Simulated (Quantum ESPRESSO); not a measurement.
# Tuning a hybrid functional on InP

Aim: the gap of InP for a series of mixing parameters, and the slope.

Program: Quantum ESPRESSO 7.5. Level of theory: DFT PBE, scalar-relativistic, plane waves, PseudoDojo norm-conserving pseudopotentials, table sr-pbe-0.4.1-standard, in the first sound run; inputs show where later runs differ. Results are calculated unless marked as measured.

The database entry behind the starting cell differs from later determinations by our own check (0.1 to 0.3 % short, probably kX units), so it need not match the best structure at ambient conditions.

### Step 1. The structure

It takes space group F-43m (No. 216, cubic). The conventional cell has a = 5.861 Å, b = 5.861 Å, c = 5.861 Å, α = 90.00°, β = 90.00°, γ = 90.00°. In has 4 P at 2.54 Å nearest. P has 4 In at 2.54 Å nearest. Farther neighbours are not listed.

### Step 2. Ground state

The semilocal ground state, on a finer mesh, as the point of departure.

Input file scf.in:

```
&CONTROL
  calculation = 'scf'
  prefix      = 'x'
  outdir      = './tmp'
  pseudo_dir  = './pseudo'
  tprnfor     = .true.
  tstress     = .true.
/
&SYSTEM
  ibrav       = 0
  nat         = 2
  ntyp        = 2
  ecutwfc     = 70.0
  occupations = 'fixed'
  nbnd        = 11
/
&ELECTRONS
  conv_thr         = 1.0d-12
  mixing_beta      = 0.7
  electron_maxstep = 100
/
ATOMIC_SPECIES
 In    114.8180  In.upf
 P      30.9738  P.upf
CELL_PARAMETERS angstrom
     0.000000000    2.930500000    2.930500000
     2.930500000    0.000000000    2.930500000
     2.930500000    2.930500000    0.000000000
ATOMIC_POSITIONS crystal
 In     0.000000000   0.000000000   0.000000000
 P      0.750000000   0.750000000   0.750000000
K_POINTS automatic
 8 8 8 0 0 0
```

On the command line:

```sh
OMP_NUM_THREADS=1 mpirun -n 4 pw.x -nk 4 -in scf.in > scf.out
```

The program printed:

```text
Program PWSCF v.7.5

     This program is part of the open-source Quantum ESPRESSO suite
     for quantum simulation of materials; please cite
         "P. Giannozzi et al., J. Phys.:Condens. Matter 21 395502 (2009);
         "P. Giannozzi et al., J. Phys.:Condens. Matter 29 465901 (2017);
         "P. Giannozzi et al., J. Chem. Phys. 152 154105 (2020);
     in publications or presentations arising from this work. More details at

     Message from routine setup:
     using ibrav=0 with symmetry is DISCOURAGED, use correct ibrav instead

     G-vector sticks info
     --------------------
     sticks:   dense  smooth     PW     G-vecs:    dense   smooth      PW
     Sum        1177    1177    349                26813    26813    4285

     Using Slab Decomposition

     bravais-lattice index     =            0
     lattice parameter (alat)  =       7.8317  a.u.
     unit-cell volume          =     339.6658 (a.u.)^3
     number of atoms/cell      =            2
     number of atomic types    =            2
     number of electrons       =        18.00
     number of Kohn-Sham states=           11
     kinetic-energy cutoff     =      70.0000  Ry
     charge density cutoff     =     280.0000  Ry
     scf convergence threshold =      1.0E-12
     mixing beta               =       0.7000
     number of iterations used =            8  plain     mixing
     Exchange-correlation= PBE
                           (   1   4   3   4   0   0   0)

     celldm(1)=   7.831692  celldm(2)=   0.000000  celldm(3)=   0.000000
     celldm(4)=   0.000000  celldm(5)=   0.000000  celldm(6)=   0.000000

     crystal axes: (cart. coord. in units of alat)
               a(1) = (   0.000000   0.707107   0.707107 )
               a(2) = (   0.707107   0.000000   0.707107 )
               a(3) = (   0.707107   0.707107   0.000000 )

     reciprocal axes: (cart. coord. in units 2 pi/alat)
               b(1) = ( -0.707107  0.707107  0.707107 )
               b(2) = (  0.707107 -0.707107  0.707107 )
               b(3) = (  0.707107  0.707107 -0.707107 )

     PseudoPot. # 1 for In read from file:
     ./pseudo/In.upf
     Pseudo is Norm-conserving + core correction, Zval = 13.0
     Using radial grid of 1964 points,  6 beta functions with:
                l(1) =   0
                l(2) =   0
                l(3) =   1
                l(4) =   1
                l(5) =   2
                l(6) =   2

     PseudoPot. # 2 for P  read from file:
     ./pseudo/P.upf
     Pseudo is Norm-conserving + core correction, Zval =  5.0
     Using radial grid of 1298 points,  6 beta functions with:
                l(1) =   0
                l(2) =   0
                l(3) =   1
                l(4) =   1
                l(5) =   2
                l(6) =   2

     atomic species   valence    mass     pseudopotential
     In               13.00   114.81800     In( 1.00)
     P                 5.00    30.97380     P ( 1.00)

     24 Sym. Ops. (no inversion) found

   Cartesian axes

     site n.     atom                  positions (alat units)
         1        In     tau(   1) = (   0.0000000   0.0000000   0.0000000  )
         2        P      tau(   2) = (   1.0606602   1.0606602   1.0606602  )

     number of k points=    29
                       cart. coord. in units 2pi/alat
        k(    1) = (   0.0000000   0.0000000   0.0000000), wk =   0.0039062
        k(    2) = (   0.0883883   0.0883883  -0.0883883), wk =   0.0312500
        k(    3) = (   0.1767767   0.1767767  -0.1767767), wk =   0.0312500
        k(    4) = (   0.2651650   0.2651650  -0.2651650), wk =   0.0312500
        k(    5) = (  -0.3535534  -0.3535534   0.3535534), wk =   0.0156250
        k(    6) = (   0.1767767   0.0000000   0.0000000), wk =   0.0234375
        k(    7) = (   0.2651650   0.0883883  -0.0883883), wk =   0.0937500
        k(    8) = (   0.3535534   0.1767767  -0.1767767), wk =   0.0937500
        k(    9) = (  -0.2651650  -0.4419417   0.4419417), wk =   0.0937500
        k(   10) = (  -0.1767767  -0.3535534   0.3535534), wk =   0.0937500
        k(   11) = (  -0.0883883  -0.2651650   0.2651650), wk =   0.0937500
        k(   12) = (   0.0000000  -0.1767767   0.1767767), wk =   0.0468750
        k(   13) = (   0.3535534   0.0000000   0.0000000), wk =   0.0234375
        k(   14) = (   0.4419417   0.0883883  -0.0883883), wk =   0.0937500
        k(   15) = (  -0.1767767  -0.5303301   0.5303301), wk =   0.0937500
        k(   16) = (  -0.0883883  -0.4419417   0.4419417), wk =   0.0937500
[...]
k(   22) = (   0.3535534   0.1767767   0.0000000), wk =   0.0937500
        k(   23) = (  -0.2651650  -0.4419417   0.6187184), wk =   0.1875000
        k(   24) = (  -0.1767767  -0.3535534   0.5303301), wk =   0.0937500
        k(   25) = (  -0.1767767  -0.5303301   0.7071068), wk =   0.0937500
        k(   26) = (  -0.0883883  -0.4419417   0.6187184), wk =   0.1875000
        k(   27) = (   0.0000000  -0.3535534   0.5303301), wk =   0.0937500
        k(   28) = (  -0.7071068   0.1767767  -0.0000000), wk =   0.0468750
        k(   29) = (  -0.7071068   0.3535534   0.0000000), wk =   0.0234375

     Dense  grid:    26813 G-vectors     FFT dimensions: (  45,  45,  45)

     Initial potential from superposition of free atoms

     starting charge      17.9960, renormalised to      18.0000
     Starting wfcs are   13 randomized atomic wfcs

     per-process dynamical memory:    26.2 Mb

     Self-consistent Calculation

     iteration #  1     ecut=    70.00 Ry     beta= 0.70
     Davidson diagonalization with overlap
     ethr =  1.00E-02,  avg # of iterations =  3.7

     Threshold (ethr) on eigenvalues was too large:
     Diagonalizing with lowered threshold

     Davidson diagonalization with overlap
     ethr =  5.68E-04,  avg # of iterations =  1.9

     total energy              =    -146.75238901 Ry
     estimated scf accuracy    <       0.10435340 Ry

     iteration #  2     ecut=    70.00 Ry     beta= 0.70
     Davidson diagonalization with overlap
     ethr =  5.80E-04,  avg # of iterations =  2.4

     total energy              =    -146.78202328 Ry
     estimated scf accuracy    <       0.02932076 Ry

     iteration #  3     ecut=    70.00 Ry     beta= 0.70
     Davidson diagonalization with overlap
     ethr =  1.63E-04,  avg # of iterations =  2.2

     total energy              =    -146.78724507 Ry
     estimated scf accuracy    <       0.00059605 Ry

     iteration #  4     ecut=    70.00 Ry     beta= 0.70
     Davidson diagonalization with overlap
     ethr =  3.31E-06,  avg # of iterations =  6.8

     total energy              =    -146.78742891 Ry
     estimated scf accuracy    <       0.00019408 Ry

     iteration #  5     ecut=    70.00 Ry     beta= 0.70
     Davidson diagonalization with overlap
     ethr =  1.08E-06,  avg # of iterations =  2.6

     total energy              =    -146.78745842 Ry
     estimated scf accuracy    <       0.00000533 Ry

     iteration #  6     ecut=    70.00 Ry     beta= 0.70
     Davidson diagonalization with overlap
     ethr =  2.96E-08,  avg # of iterations =  4.1

     total energy              =    -146.78746108 Ry
     estimated scf accuracy    <       0.00000014 Ry

     iteration #  7     ecut=    70.00 Ry     beta= 0.70
     Davidson diagonalization with overlap
     ethr =  7.66E-10,  avg # of iterations =  4.0

     total energy              =    -146.78746118 Ry
     estimated scf accuracy    <       0.00000010 Ry

     iteration #  8     ecut=    70.00 Ry     beta= 0.70
     Davidson diagonalization with overlap
     ethr =  5.31E-10,  avg # of iterations =  2.0

     total energy              =    -146.78746120 Ry
     estimated scf accuracy    <          4.2E-10 Ry

     iteration #  9     ecut=    70.00 Ry     beta= 0.70
     Davidson diagonalization with overlap
     ethr =  2.35E-12,  avg # of iterations =  5.5

     total energy              =    -146.78746120 Ry
     estimated scf accuracy    <          1.4E-09 Ry

     iteration # 10     ecut=    70.00 Ry     beta= 0.70
     Davidson diagonalization with overlap
     ethr =  2.35E-12,  avg # of iterations =  3.4

     total energy              =    -146.78746120 Ry
     estimated scf accuracy    <          1.4E-11 Ry

     iteration # 11     ecut=    70.00 Ry     beta= 0.70
     Davidson diagonalization with overlap
     ethr =  1.00E-13,  avg # of iterations =  2.3

     total energy              =    -146.78746120 Ry
     estimated scf accuracy    <          1.9E-12 Ry

     iteration # 12     ecut=    70.00 Ry     beta= 0.70
     Davidson diagonalization with overlap
     ethr =  1.00E-13,  avg # of iterations =  1.0

     End of self-consistent calculation

          k = 0.0000 0.0000 0.0000 (  3383 PWs)   bands (ev):

    -7.0977  -7.0977  -7.0977  -6.9487  -6.9487  -4.3760   7.1419   7.1419
     7.1419   7.8532  11.2344

          k = 0.0884 0.0884-0.0884 (  3374 PWs)   bands (ev):

    -7.1161  -7.0903  -7.0903  -6.9486  -6.9486  -4.1983   5.6010   6.9561
     6.9561   8.7986  11.3915

          k = 0.1768 0.1768-0.1768 (  3371 PWs)   bands (ev):

    -7.1584  -7.0746  -7.0746  -6.9460  -6.9460  -3.7017   3.6993   6.5856
     6.5856   8.9387  11.9338

          k = 0.2652 0.2652-0.2652 (  3365 PWs)   bands (ev):

    -7.1982  -7.0629  -7.0629  -6.9392  -6.9392  -3.0369   2.1102   6.2837
     6.2837   8.7329  11.9984

          k =-0.3536-0.3536 0.3536 (  3354 PWs)   bands (ev):

    -7.2140  -7.0593  -7.0593  -6.9350  -6.9350  -2.6581   1.4117   6.1722
     6.1722   8.6413  11.9500

          k = 0.1768 0.0000 0.0000 (  3371 PWs)   bands (ev):

    -7.1298  -7.0831  -7.0831  -6.9547  -6.9436  -4.1396   5.5961   6.6266
     6.6266   9.3307  10.5985

          k = 0.2652 0.0884-0.0884 (  3372 PWs)   bands (ev):

    -7.1642  -7.0696  -7.0665  -6.9588  -6.9386  -3.7490   4.1696   6.2071
     6.2259   9.7571  10.7182

          k = 0.3536 0.1768-0.1768 (  3357 PWs)   bands (ev):

    -7.1988  -7.0594  -7.0530  -6.9553  -6.9334  -3.1256   2.5847   5.7305
     5.9388   9.5967  11.4297

          k =-0.2652-0.4419 0.4419 (  3355 PWs)   bands (ev):

    -7.2177  -7.0554  -7.0487  -6.9455  -6.9333  -2.5918   1.5707   5.3547
     5.9174   9.4746  11.5645

          k =-0.1768-0.3536 0.3536 (  3353 PWs)   bands (ev):

    -7.2114  -7.0560  -7.0525  -6.9419  -6.9391  -2.7250   1.8060   5.2310
     6.1443   9.5117  11.7395

          k =-0.0884-0.2652 0.2652 (  3372 PWs)   bands (ev):

    -7.1823  -7.0650  -7.0620  -6.9514  -6.9399  -3.3493   3.0811   5.4319
     6.5380   9.6538  11.9223

          k = 0.0000-0.1768 0.1768 (  3373 PWs)   bands (ev):

    -7.1439  -7.0819  -7.0750  -6.9528  -6.9438  -3.9137   4.5947   6.0660
     6.9058   9.4761  11.3083

          k = 0.3536 0.0000 0.0000 (  3359 PWs)   bands (ev):

    -7.1980  -7.0471  -7.0471  -6.9717  -6.9313  -3.4798   3.8051   5.7337
     5.7337   9.6300  10.2797

          k = 0.4419 0.0884-0.0884 (  3368 PWs)   bands (ev):

    -7.2267  -7.0344  -7.0302  -6.9762  -6.9259  -2.9563   2.7495   5.1293
     5.4297   9.6444  10.4976

          k =-0.1768-0.5303 0.5303 (  3351 PWs)   bands (ev):

    -7.2373  -7.0364  -7.0241  -6.9683  -6.9276  -2.3998   1.8208   4.4291
     5.4043   9.6989  11.5314

          k =-0.0884-0.4419 0.4419 (  3353 PWs)   bands (ev):

    -7.2295  -7.0443  -7.0289  -6.9548  -6.9388  -2.3058   1.6943   4.0612
     5.6635   9.8947  12.0635

          k = 0.0000-0.3536 0.3536 (  3378 PWs)   bands (ev):

[...]
k = 0.5303-0.0000 0.0000 (  3370 PWs)   bands (ev):

[...]
k =-0.0884-0.6187 0.6187 (  3351 PWs)   bands (ev):

[...]
k = 0.0000-0.5303 0.5303 (  3352 PWs)   bands (ev):

[...]
k =-0.7071 0.0000 0.0000 (  3338 PWs)   bands (ev):

[...]
k = 0.3536 0.1768 0.0000 (  3369 PWs)   bands (ev):

    -7.1960  -7.0554  -7.0491  -6.9637  -6.9336  -3.2891   3.2493   5.1635
     6.0763  10.3383  10.6866

          k =-0.2652-0.4419 0.6187 (  3361 PWs)   bands (ev):

    -7.2194  -7.0502  -7.0348  -6.9598  -6.9332  -2.6804   2.1503   4.5969
     5.6943  10.3499  11.3548

          k =-0.1768-0.3536 0.5303 (  3358 PWs)   bands (ev):

    -7.2279  -7.0496  -7.0299  -6.9538  -6.9357  -2.3417   1.5993   4.4508
     5.5115  10.3147  11.3309

          k =-0.1768-0.5303 0.7071 (  3352 PWs)   bands (ev):

    -7.2455  -7.0282  -7.0139  -6.9785  -6.9244  -2.4547   2.0573   4.5660
     5.0433  10.0270  10.4681

          k =-0.0884-0.4419 0.6187 (  3351 PWs)   bands (ev):

    -7.2458  -7.0353  -7.0087  -6.9703  -6.9308  -2.0778   1.6170   4.0273
     4.8879  10.3231  11.5515

          k = 0.0000-0.3536 0.5303 (  3344 PWs)   bands (ev):

    -7.2349  -7.0442  -7.0158  -6.9618  -6.9370  -2.2038   1.7558   3.9051
     5.1951  10.6164  11.9483

          k =-0.7071 0.1768-0.0000 (  3350 PWs)   bands (ev):

    -7.2647  -7.0147  -7.0021  -6.9823  -6.9219  -1.9675   1.4628   4.4892
     4.5015   9.8320  10.2457

          k =-0.7071 0.3536 0.0000 (  3380 PWs)   bands (ev):

    -7.2467  -7.0381  -7.0029  -6.9685  -6.9337  -1.9279   1.5432   4.1897
     4.2335  11.4393  11.5255

     highest occupied, lowest unoccupied level (ev):     7.1419    7.8532

!    total energy              =    -146.78746120 Ry
     estimated scf accuracy    <          2.1E-13 Ry

     The total energy is the sum of the following terms:
     one-electron contribution =     -49.66172096 Ry
     hartree contribution      =      36.82602282 Ry
     xc contribution           =     -44.23135886 Ry
     ewald contribution        =     -89.72040420 Ry

     convergence has been achieved in  12 iterations

     Forces acting on atoms (cartesian axes, Ry/au):

     atom    1 type  1   force =     0.00000000    0.00000000   -0.00000000
     atom    2 type  2   force =    -0.00000000    0.00000000    0.00000000

     Total force =     0.000000     Total SCF correction =     0.000000

     Computing stress (Cartesian axis) and pressure

          total   stress  (Ry/bohr**3)                   (kbar)     P=       34.03
   0.00023130   0.00000000   0.00000000           34.03        0.00        0.00
   0.00000000   0.00023130   0.00000000            0.00       34.03        0.00
   0.00000000   0.00000000   0.00023130            0.00        0.00       34.03

     Writing all to output data dir ./tmp/x.save/ :
     XML data file, charge density, pseudopotentials, collected wavefunctions

   JOB DONE.
```

Run time: 8 s. Hardware: 4 MPI ranks of Arm Neoverse V2, shared host; peak memory 0.08 GiB; 32 s of CPU time.

This step gave:

```
free energy                  : -1997.1452 eV
energy per atom              : -998.5726 eV
volume per atom              : 25.17 Å³
pressure                     : 3.403 GPa
gap on the ground-state mesh : 0.7113 eV
```

At this level the gap is 0.71 eV on the k-mesh of the self-consistent run, which can miss the band edges.

[end of part 1 of 3]

[Launcher and loader lines and one remark on files are left out of these logs.]

[Logs are printed without paths, hosts, clocks, repeated set-up lines and the standing remarks that a program may print on its own settings, such as how far it seeks lower states.]

[Hosts, paths, dates, database ids (printed as entryN), source tags and the programs' standing remarks are cut or masked in the printed files.]
